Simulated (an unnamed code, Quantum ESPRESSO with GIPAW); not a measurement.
**29Si and 31P NMR of SiP2O7, calculated**

The task is to compute NMR shifts of SiP2O7 site by site and to simulate its spectra.

Program: Quantum ESPRESSO with GIPAW 8.0dev (patched build). Level of theory: DFT, PBEsol, plane-wave PAW (pslibrary 1.0.0 recipes), scalar-relativistic, GIPAW; a patched development version of the program. Results are calculated unless marked as measured.

### Step 1. The structure

The structure is hexagonal, space group P6_3/m (No. 176). Conventional cell: a = 4.713 Å, b = 4.713 Å, c = 11.997 Å, α = 90.00°, β = 90.00°, γ = 120.00°. P has 4 O at 1.52 to 1.57 Å nearest. Nearest to Si lie 6 O at 1.77 Å. Nearest to O lie 2 P at 1.57 Å. Nearest to O lie 1 P at 1.52 Å and 1 Si at 1.77 Å. Farther neighbours and most contacts between anions are not listed.

The cell is a computed entry of the Materials Project; it need not be the form that is stable at ambient conditions.

This structure had its atoms relaxed beforehand (DFT, PBEsol, plane-wave PAW (pslibrary 1.0.0 recipes), Quantum ESPRESSO with GIPAW), starting from the database entry, since shieldings follow bond lengths closely.

### Step 2. The SCF step

First the ground state. The response equations take the occupied wavefunctions as exact, so conv_thr is set much tighter than for an energy. No empty states are asked for: the response is solved without them. The mesh has a spacing of 0.39 Å⁻¹ at most. The PAW files were made with ld1.x from the pslibrary 1.0.0 recipes, with GIPAW reconstruction switched on.

scf.in reads:

```
&control
  calculation = 'scf'
  prefix = 'x'
  outdir = './tmp/'
  pseudo_dir = './'
/
&system
  ibrav = 0
  nat = 20
  ntyp = 3
  ecutwfc = 55
  ecutrho = 330
  nbnd = 56
/
&electrons
  conv_thr = 1.0d-10
  mixing_beta = 0.7
  electron_maxstep = 100
/
ATOMIC_SPECIES
  P 30.974 P.pbesol-n-kjpaw_psl.1.0.0-gipaw.UPF
  Si 28.085 Si.pbesol-n-kjpaw_psl.1.0.0-gipaw.UPF
  O 15.999 O.pbesol-n-kjpaw_psl.1.0.0-gipaw.UPF
CELL_PARAMETERS angstrom
  4.71329319 0.00000000 0.00000000
  -2.35664660 4.08183164 0.00000000
  0.00000000 0.00000000 11.99708982
ATOMIC_POSITIONS crystal
  P 0.66666667 0.33333333 0.11947448
  P 0.33333333 0.66666667 0.88052552
  P 0.33333333 0.66666667 0.61947448
  P 0.66666667 0.33333333 0.38052552
  Si 0.00000000 0.00000000 0.00000000
  Si 0.00000000 0.00000000 0.50000000
  O 0.33333333 0.66666667 0.75000000
  O 0.72924415 0.67171203 0.41386378
  O 0.05753211 0.72924415 0.91386378
  O 0.27075585 0.32828797 0.91386378
  O 0.32828797 0.05753211 0.08613622
  O 0.05753211 0.72924415 0.58613622
  O 0.94246789 0.27075585 0.41386378
  O 0.67171203 0.94246789 0.91386378
  O 0.94246789 0.27075585 0.08613622
  O 0.66666667 0.33333333 0.25000000
  O 0.32828797 0.05753211 0.41386378
  O 0.72924415 0.67171203 0.08613622
  O 0.67171203 0.94246789 0.58613622
  O 0.27075585 0.32828797 0.58613622
K_POINTS automatic
  4 4 2 0 0 0
```

On the command line:

```console
$ mpirun -np 4 pw.x -nk 4 -in scf.in > scf.out
```

Log:

```text
using ibrav=0 with symmetry is DISCOURAGED, use correct ibrav instead

     bravais-lattice index     =            0
     lattice parameter (alat)  =       8.9068  a.u.
     unit-cell volume          =    1557.5861 (a.u.)^3
     number of atoms/cell      =           20
     number of atomic types    =            3
     number of electrons       =       112.00
     number of Kohn-Sham states=           56
     kinetic-energy cutoff     =      55.0000  Ry
     charge density cutoff     =     330.0000  Ry
     scf convergence threshold =      1.0E-10
     mixing beta               =       0.7000
     number of iterations used =            8  plain     mixing
     Exchange-correlation= SLA-PW-PSX-PSC
                           (   1   4  10   8   0   0   0)
[...]
P                 5.00    30.97400     P ( 1.00)
     Si                4.00    28.08500     Si( 1.00)
     O                 6.00    15.99900     O ( 1.00)

     12 Sym. Ops., with inversion, found ( 6 have fractional translation)
[...]
number of k points=     8
[...]
Dense  grid:   157811 G-vectors     FFT dimensions: (  54,  54, 144)

     Smooth grid:    85763 G-vectors     FFT dimensions: (  45,  45, 108)

     Check: negative core charge=   -0.000004

     Initial potential from superposition of free atoms

     starting charge     111.9983, renormalised to     112.0000
     Starting wfcs are   80 randomized atomic wfcs

     Self-consistent Calculation

     iteration #  1     ecut=    55.00 Ry     beta= 0.70
     Davidson diagonalization with overlap
     ethr =  1.00E-02,  avg # of iterations =  2.0

     total energy              =    -881.37647157 Ry
     estimated scf accuracy    <       6.42817693 Ry

     iteration #  2     ecut=    55.00 Ry     beta= 0.70
     Davidson diagonalization with overlap
     ethr =  5.74E-03,  avg # of iterations =  6.1

     total energy              =    -885.80336935 Ry
     estimated scf accuracy    <       2.69345502 Ry

     iteration #  3     ecut=    55.00 Ry     beta= 0.70
     Davidson diagonalization with overlap
     ethr =  2.40E-03,  avg # of iterations =  3.2

     total energy              =    -885.76669084 Ry
     estimated scf accuracy    <       0.81061867 Ry

[...]
c_bands: 7 eigenvalues not converged on the other pools
[...]
c_bands: 4 eigenvalues not converged on the other pools
[...]
total energy              =    -886.38576021 Ry
[...]
iteration # 36     ecut=    55.00 Ry     beta= 0.70
     Davidson diagonalization with overlap
     ethr =  3.92E-12,  avg # of iterations =  7.5

     total energy              =    -886.38576021 Ry
     estimated scf accuracy    <          3.4E-09 Ry

     iteration # 37     ecut=    55.00 Ry     beta= 0.70
     Davidson diagonalization with overlap
     ethr =  3.03E-12,  avg # of iterations =  5.0

     End of self-consistent calculation
     [one-electron energies left out]

!    total energy              =    -886.38576022 Ry
     total all-electron energy =     -5992.024984 Ry
     estimated scf accuracy    <          3.8E-12 Ry

     The total energy is the sum of the following terms:
     one-electron contribution =    -278.95508683 Ry
     hartree contribution      =     204.62682299 Ry
     xc contribution           =    -135.55111892 Ry
     ewald contribution        =    -315.83915542 Ry
     one-center paw contrib.   =    -360.66722204 Ry

     convergence has been achieved in  37 iterations
[...]
JOB DONE.
```

Elapsed: 8.2 min, on 4 MPI ranks of Arm Neoverse N1, shared host; peak memory 1.4 GiB; 33 min of CPU time.

It converged in 37 cycles to an estimated accuracy of 4e-12 Ry, on 8 irreducible k-points.

### Step 3. Magnetic response

A uniform field breaks periodicity, so gipaw.x applies it as a wave of small q and takes the limit. It solves for the first-order states, builds the induced current and gets the field at each nucleus by Biot–Savart; the PAW spheres add what the smooth waves miss near the nuclei. pawproj makes the reconstruction use the PAW data sets' own projectors.

nmr.in reads:

```
&inputgipaw
  job = 'nmr'
  prefix = 'x'
  tmp_dir = './tmp/'
  restart_mode = 'from_scratch'
  verbosity = 'low'
  q_gipaw = 0.01
  spline_ps = .true.
  conv_threshold = 1.0d-11
  use_nmr_macroscopic_shape = .false.
  pawproj(1) = .true.
  pawproj(2) = .true.
  pawproj(3) = .true.
/
```

On the command line:

```console
$ mpirun -np 4 gipaw.x -in nmr.in > nmr.out
```

Log:

```text
[banner, memory and clock lines left out]
[a note of our patched build left out]

     Parallelizing q-star over 1 images

     IMPORTANT: XC functional enforced from input :
     Exchange-correlation= PBESOL
                           (   1   4  10   8   0   0   0)
     Any further DFT definition will be discarded
     Please, verify this is what you really want

     Check: negative core charge=   -0.000004
[...]
WARNING: some symmetry operations do not permute x, y and z, so the susceptibility and the shape term are
     wrong: all shieldings move alike (in wurtzite BN nosym gave 13 and 6 ppm more at 3 and 6 points an axis).
     Run pw.x with nosym, and raise the mesh until the susceptibility stays

     alpha_pv=     43.3213 eV

     spline_ps is .false., expect some extrapolation errors

     q-space interpolation up to    66.00 Rydberg

     GIPAW job: nmr
     NMR macroscopic correction: no
[...]
Computing the magnetic susceptibility     isolve=0    ethr=  0.1000E-10
     Starting from scratch
     k-point #    1 of     8      pool #  1    cpu time:       3.6
[...]
End of magnetic susceptibility calculation

     f-sum rule (1st term):
          -106.1437         -0.0004          0.0000
             0.0004       -106.1437          0.0000
            -0.0000         -0.0000       -106.1417

     f-sum rule (2nd term):
            -2.6195          0.0004          0.0000
            -0.0004         -2.6195          0.0000
             0.0000          0.0000         -2.6188

     f-sum rule (should be  -108.7544):
          -108.7632         -0.0000          0.0000
             0.0000       -108.7632          0.0000
            -0.0000         -0.0000       -108.7605

[... susceptibilities left out ...]
     Contributions to the NMR chemical shifts: -------------------------------

     Macroscopic shape contribution in ppm:                    0.00
             0.0000          0.0000          0.0000
             0.0000          0.0000          0.0000
             0.0000          0.0000          0.0000

     Core contribution in ppm:

     Atom  1  P   pos: (  0.500000  0.288675  0.304107)  core sigma:         907.87
     Atom  2  P   pos: ( -0.000000  0.577350  2.241266)  core sigma:         907.87
     Atom  3  P   pos: ( -0.000000  0.577350  1.576794)  core sigma:         907.87
     Atom  4  P   pos: (  0.500000  0.288675  0.968579)  core sigma:         907.87
     Atom  5  Si  pos: (  0.000000  0.000000  0.000000)  core sigma:         836.91
     Atom  6  Si  pos: (  0.000000  0.000000  1.272687)  core sigma:         836.91
     Atom  7  O   pos: ( -0.000000  0.577350  1.909030)  core sigma:         270.50
     Atom  8  O   pos: (  0.393388  0.581720  1.053438)  core sigma:         270.50
     Atom  9  O   pos: ( -0.307090  0.631544  2.326124)  core sigma:         270.50
     Atom 10  O   pos: (  0.106612  0.284306  2.326124)  core sigma:         270.50
     Atom 11  O   pos: (  0.299522  0.049824  0.219249)  core sigma:         270.50
     Atom 12  O   pos: ( -0.307090  0.631544  1.491935)  core sigma:         270.50
     Atom 13  O   pos: (  0.807090  0.234481  1.053438)  core sigma:         270.50
     Atom 14  O   pos: (  0.200478  0.816201  2.326124)  core sigma:         270.50
     Atom 15  O   pos: (  0.807090  0.234481  0.219249)  core sigma:         270.50
     Atom 16  O   pos: (  0.500000  0.288675  0.636343)  core sigma:         270.50
     Atom 17  O   pos: (  0.299522  0.049824  1.053438)  core sigma:         270.50
     Atom 18  O   pos: (  0.393388  0.581720  0.219249)  core sigma:         270.50
     Atom 19  O   pos: (  0.200478  0.816201  1.491935)  core sigma:         270.50
     Atom 20  O   pos: (  0.106612  0.284306  1.491935)  core sigma:         270.50

     Bare contribution in ppm:

     Atom  1  P   pos: (  0.500000  0.288675  0.304107)  bare sigma:         -39.17
[...]
Atom  2  P   pos: ( -0.000000  0.577350  2.241266)  bare sigma:         -39.17
[...]
Atom  3  P   pos: ( -0.000000  0.577350  1.576794)  bare sigma:         -39.17
[...]
Atom  4  P   pos: (  0.500000  0.288675  0.968579)  bare sigma:         -39.17
[...]
Atom  5  Si  pos: (  0.000000  0.000000  0.000000)  bare sigma:         -24.87
[...]
Atom  6  Si  pos: (  0.000000  0.000000  1.272687)  bare sigma:         -24.87
[...]
Atom  7  O   pos: ( -0.000000  0.577350  1.909030)  bare sigma:          41.13
[...]
Atom  8  O   pos: (  0.393388  0.581720  1.053438)  bare sigma:          38.59
[...]
Atom  9  O   pos: ( -0.307090  0.631544  2.326124)  bare sigma:          38.59
[...]
Atom 10  O   pos: (  0.106612  0.284306  2.326124)  bare sigma:          38.59
[...]
Atom 11  O   pos: (  0.299522  0.049824  0.219249)  bare sigma:          38.59
[...]
Atom 12  O   pos: ( -0.307090  0.631544  1.491935)  bare sigma:          38.59
[...]
Atom 13  O   pos: (  0.807090  0.234481  1.053438)  bare sigma:          38.59
[...]
Atom 14  O   pos: (  0.200478  0.816201  2.326124)  bare sigma:          38.59
[...]
Atom 13  O   pos: (  0.807090  0.234481  1.053438)  para_oo sigma:          -3.67
[...]
Atom 14  O   pos: (  0.200478  0.816201  2.326124)  para_oo sigma:          -3.67
[...]
Atom 15  O   pos: (  0.807090  0.234481  0.219249)  para_oo sigma:          -3.67
[...]
Atom 16  O   pos: (  0.500000  0.288675  0.636343)  para_oo sigma:          -4.17
[...]
Atom 17  O   pos: (  0.299522  0.049824  1.053438)  para_oo sigma:          -3.67
[...]
Atom 18  O   pos: (  0.393388  0.581720  0.219249)  para_oo sigma:          -3.67
[...]
Atom 19  O   pos: (  0.200478  0.816201  1.491935)  para_oo sigma:          -3.67
[...]
Atom 20  O   pos: (  0.106612  0.284306  1.491935)  para_oo sigma:          -3.67
[...]
Paramagnetic US L_R Q_R contribution in ppm:

     Atom  1  P   pos: (  0.500000  0.288675  0.304107)  para_lq sigma:          25.49
[...]
Atom  2  P   pos: ( -0.000000  0.577350  2.241266)  para_lq sigma:          25.49
[...]
Atom  3  P   pos: ( -0.000000  0.577350  1.576794)  para_lq sigma:          25.49
[...]
Atom  4  P   pos: (  0.500000  0.288675  0.968579)  para_lq sigma:          25.49
[...]
Atom  5  Si  pos: (  0.000000  0.000000  0.000000)  para_lq sigma:           6.38
[...]
Atom  6  Si  pos: (  0.000000  0.000000  1.272687)  para_lq sigma:           6.38
[...]
Atom  7  O   pos: ( -0.000000  0.577350  1.909030)  para_lq sigma:        -203.30
[...]
Atom  8  O   pos: (  0.393388  0.581720  1.053438)  para_lq sigma:        -204.03
[...]
Atom  9  O   pos: ( -0.307090  0.631544  2.326124)  para_lq sigma:        -204.03
[...]
Atom 10  O   pos: (  0.106612  0.284306  2.326124)  para_lq sigma:        -204.03
[...]
Atom 11  O   pos: (  0.299522  0.049824  0.219249)  para_lq sigma:        -204.03
[...]
Atom 12  O   pos: ( -0.307090  0.631544  1.491935)  para_lq sigma:        -204.03
[...]
Atom 13  O   pos: (  0.807090  0.234481  1.053438)  para_lq sigma:        -204.03
[...]
Atom 14  O   pos: (  0.200478  0.816201  2.326124)  para_lq sigma:        -204.03
[...]
Atom 15  O   pos: (  0.807090  0.234481  0.219249)  para_lq sigma:        -204.03
[...]
Atom 16  O   pos: (  0.500000  0.288675  0.636343)  para_lq sigma:        -203.30
[...]
Atom 17  O   pos: (  0.299522  0.049824  1.053438)  para_lq sigma:        -204.03
[...]
Atom 18  O   pos: (  0.393388  0.581720  0.219249)  para_lq sigma:        -204.03
[...]
Atom 19  O   pos: (  0.200478  0.816201  1.491935)  para_lq sigma:        -204.03
[...]
Atom 20  O   pos: (  0.106612  0.284306  1.491935)  para_lq sigma:        -204.03
[...]
Total NMR chemical shifts in ppm: ---------------------------------------
     (adopting the Simpson convention for anisotropy and asymmetry)-----------

     Atom  1  P   pos: (  0.500000  0.288675  0.304107)  Total sigma:         333.98
           363.1093         21.5452         -0.0000
           -21.5452        363.1093          0.0000
            -0.0000          0.0000        275.7069

     P       1    anisotropy:    -87.40    eta:    0.0000
[...]
Atom  2  P   pos: ( -0.000000  0.577350  2.241266)  Total sigma:         333.98
[... its tensor is left out ...]
     Atom  3  P   pos: ( -0.000000  0.577350  1.576794)  Total sigma:         333.98
[... its tensor is left out ...]
     Atom  4  P   pos: (  0.500000  0.288675  0.968579)  Total sigma:         333.98
[... its tensor is left out ...]
     Atom  5  Si  pos: (  0.000000  0.000000  0.000000)  Total sigma:         524.81
           524.0872        -11.8280          0.0000
            11.8280        524.0872         -0.0000
             0.0000         -0.0000        526.2608

     Si      5    anisotropy:      2.17    eta:    0.0000
[...]
Atom  6  Si  pos: (  0.000000  0.000000  1.272687)  Total sigma:         524.81
[... its tensor is left out ...]
     Atom  7  O   pos: ( -0.000000  0.577350  1.909030)  Total sigma:         149.99
           110.6141          3.7620         -0.0000
            -3.7620        110.6141         -0.0000
            -0.0000         -0.0000        228.7524

     O       7    anisotropy:    118.14    eta:    0.0000
[...]
Atom  8  O   pos: (  0.393388  0.581720  1.053438)  Total sigma:         139.24
           115.3528        -12.2983         -0.9980
            -8.9645        178.3517         23.2610
             1.6335         22.3834        124.0130

     O       8    anisotropy:     73.16    eta:    0.1637
[...]
Atom  9  O   pos: ( -0.307090  0.631544  2.326124)  Total sigma:         139.24
[... its tensor is left out ...]
     Atom 10  O   pos: (  0.106612  0.284306  2.326124)  Total sigma:         139.24
[... its tensor is left out ...]
     Atom 11  O   pos: (  0.299522  0.049824  0.219249)  Total sigma:         139.24
[... its tensor is left out ...]
     Atom 12  O   pos: ( -0.307090  0.631544  1.491935)  Total sigma:         139.24
[... its tensor is left out ...]
     Atom 13  O   pos: (  0.807090  0.234481  1.053438)  Total sigma:         139.24
[... its tensor is left out ...]
     Atom 14  O   pos: (  0.200478  0.816201  2.326124)  Total sigma:         139.24
[... its tensor is left out ...]
     Atom 15  O   pos: (  0.807090  0.234481  0.219249)  Total sigma:         139.24
[... its tensor is left out ...]
     Atom 16  O   pos: (  0.500000  0.288675  0.636343)  Total sigma:         149.99
[... its tensor is left out ...]
     Atom 17  O   pos: (  0.299522  0.049824  1.053438)  Total sigma:         139.24
[... its tensor is left out ...]
     Atom 18  O   pos: (  0.393388  0.581720  0.219249)  Total sigma:         139.24
[... its tensor is left out ...]
     Atom 19  O   pos: (  0.200478  0.816201  1.491935)  Total sigma:         139.24
[... its tensor is left out ...]
     Atom 20  O   pos: (  0.106612  0.284306  1.491935)  Total sigma:         139.24
[... its tensor is left out ...]
```

The job ended after 37 min (4 MPI ranks; peak memory 0.8 GiB; 2.5 h of CPU time).

The f-sum rule is met to 0.0088 of 108.8 (0.008 %). Converged shieldings require that this miss be small, but a small miss does not prove them. gipaw.x warns that with these symmetry operations the susceptibility and the shape term are unreliable; the other terms are not touched.

From the symmetric part of each tensor, with principal values σ11 ≤ σ22 ≤ σ33: σ_iso is their mean, the span is σ33 − σ11 and the skew 3(σ_iso − σ22)/span. (gipaw.x prints an anisotropy in another convention.)

```csv
site,atom no.,atoms in cell,σ_iso (ppm),span (ppm),skew
P,1,4,334.0,87.4,-1.00
Si,5,2,524.8,2.2,1.00
O(1),7,2,150.0,118.1,1.00
O(2),8,12,139.2,77.2,0.79
```

The macroscopic shape term is switched off. For a spherical sample the valence susceptibility of this run would add about 8 ppm to every site, a rough estimate, since the susceptibility converges slowly and lacks part of the PAW terms, above all in hexagonal and trigonal cells. Differences within the crystal don't depend on it, but shieldings of different compounds can't be compared to better than a few ppm without it.

An axis of order three or more runs through P, Si and O(1), so two principal values coincide and the skew is ±1. In this run the largest span is that of O(1) (site symmetry -6), with principal values 110.6, 110.6 and 228.8 ppm.

(Continued in part 2 of 2.)

[Banner, clock, file and message-heading lines were taken out of the pw.x and gipaw.x logs.]

[Logs are printed without paths, hosts, clocks, repeated set-up lines and the standing remarks that a program may print on its own settings, such as how far it seeks lower states.]

[Hosts, paths, dates, database ids (printed as entryN), source tags and the programs' standing remarks are cut or masked in the printed files.]

[Where no reference line passes its bar on scatter, no shift is given, so a measured shift of this compound may stand uncompared.]
